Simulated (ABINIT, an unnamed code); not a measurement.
# Re (Rhenium): heat capacity C_V against temperature, fitted and tested on a withheld row

System: Re (Rhenium), 2 Re in the cell, space group P6_3/mmc. Cell as run: a = 2.774, b = 2.774, c = 4.488 Å, angles 90.0, 90.0, 120.0°, 2 atoms.

Method: DFT PBE, scalar-relativistic, plane waves, PseudoDojo norm-conserving pseudopotentials (ABINIT 10.8.3). Settings shared by all rows: cutoff 30 Ha, 12×12×6 k-mesh, nonlocal form Legendre, Gaussian occupations, smearing width 0.01 Ha, 3×3×2 q-mesh, DOS mesh 19×19×10. The base run prints -0.33 GPa, mostly the error of a finite basis; the relaxation, with a smoothed and higher cutoff, had brought the cell to rest. These are harmonic frequencies at zero temperature: anharmonic shifts and linewidths and thermal expansion are left out. Spin-orbit coupling is left out, which can matter for the heavy elements here. Electron-phonon sums were run after this but are left out, since no second program bore their λ out within 30 %; a λ that a log prints is not taken as a result. The q mesh stands for a supercell only 8.3 Å across, so branches between the solved wavevectors are rough. The cutoff lies under the value recommended for these files.

Harmonic thermodynamic functions per atom, summed over the density of states scaled to three modes an atom; melting is ignored.

Results; the value marked ? is withheld:

```csv
temperature (K),heat capacity C_V (J/mol-atom/K)
0,0.00
50,8.96
100,18.39
200,23.01
300,24.06
400,24.44
500,24.62
600,24.72
700,24.78
800,24.82
900,24.84
1000,?
```

What heat capacity C_V should the row at temperature = 1000 K hold? Fit a suitable law to the other rows.

**Law.** At high temperature the harmonic heat capacity approaches 3R as C_V = 3R (1 − Θ²/20T² + b/T⁴), a parabola in 1/T², with Θ the second-moment Debye temperature. Only rows above 0.85 × 3R are used. In symbols, C_V = c0 + c1 w + c2 w², w = 10⁴/T², with heat capacity C_V in J/mol-atom/K.

**Fit.** Least squares on 8 rows gives c0 = 24.944, c1 = -8.1439 and c2 = 1.6324.

```csv
temperature (K),w,computed,fit,computed − fit
200,0.25,23.01,23.010,0.000
300,0.11111,24.06,24.059,0.001
400,0.0625,24.44,24.441,-0.001
500,0.04,24.62,24.621,-0.001
600,0.027778,24.72,24.719,0.001
700,0.020408,24.78,24.778,0.002
800,0.015625,24.82,24.817,0.003
900,0.012346,24.84,24.844,-0.004
```

The intercept, 24.94, stands against 3R = 24.94 J/(mol K). From the linear term, Θ = √(−20 × 10⁴ c1 / c0) = 256 K.

**Prediction.** At temperature = 1000 K, w = 0.01, so the law predicts 24.863 J/mol-atom/K. The computed value is 24.86 J/mol-atom/K, within one unit of its last digit of the prediction. The row lies beyond the fitted rows, so this is an extrapolation. The miss is of the size of the rounding of the printed values.

Wall times in the study that this comes from, which may hold more runs than are used here (ABINIT, PBE, Re, 2 atoms, k-mesh 12×12×6, cutoff 30 Ha), on shared hosts:

| run | q-mesh | hardware | wall time |
| --- | --- | --- | --- |
| single point | – | 16 MPI ranks of Arm Neoverse V1 | 9.9 s |
| phonons by linear response | 3×3×2 | 16 MPI ranks of Arm Neoverse V1 | 15 min |
| phonon density of states | 3×3×2 | 1 thread of Arm Neoverse V1 | 0.63 s |

Each time is that of one step. Some steps read the files of earlier runs, which need not all be listed here.

[Host names and launcher messages were left out of these logs when they were recorded.]

[Logs are printed without paths, hosts, clocks, repeated set-up lines and the standing remarks that a program may print on its own settings, such as how far it seeks lower states.]

[Hosts, paths, dates, database ids (printed as entryN), source tags and the programs' standing remarks are cut or masked in the printed files.]
